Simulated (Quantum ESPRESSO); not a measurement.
Records of electronic-structure calculations.

```json
{"subject": "MgI2: optical spectrum from first principles", "lattice_ang": [[4.14, 0.0, 0.0], [-2.07, 3.5853, 0.0], [0.0, 0.0, 6.88]], "atoms": [["I", 0.6667, 0.3333, 0.75], ["I", 0.3333, 0.6667, 0.25], ["Mg", 0.0, 0.0, 0.0]], "method": "DFT, PBE, plane waves with norm-conserving potentials (PseudoDojo), scalar-relativistic, independent-particle optical response without local fields and without the non-local commutator (and 2 further levels or steps)", "program": "Quantum ESPRESSO 7.5", "settings_of_one_run": "response mesh 9×9×5, line width 0.4 eV, cutoff 90 Ry", "cost": "4 runs, 11 min in all on 4 MPI ranks of Arm Neoverse V2, shared host (the runs of this entry)", "notes": "The database entry behind the starting cell has ideal inner coordinates that were not refined. Excitons and phonon-assisted transitions are missing, and so are local fields; PBE gaps are as a rule too small, which pulls the onset down and ε∞ up. Spin-orbit coupling is left out although heavy atoms are present. epsilon.x leaves out the commutator of the non-local potential, so its intensities are off, as a rule too high.", "results": {"electronic_dielectric_constant_eps_infinity_mean_over_x_y_and_z_by_symmetry_where_fewer_were_run_independent_particles": "4.42", "main_peak_of_im_epsilon_first_axis": "6.48 eV", "centre_of_weight_of_the_strongest_loss_peak_in_the_window_first_axis": "15.8 eV"}}
```

[Machine, clock, banner and «Message from routine» lines are left out of the logs.]

[Logs are printed without paths, hosts, clocks, repeated set-up lines and the standing remarks that a program may print on its own settings, such as how far it seeks lower states.]

[Hosts, paths, dates, database ids (printed as entryN), source tags and the programs' standing remarks are cut or masked in the printed files.]
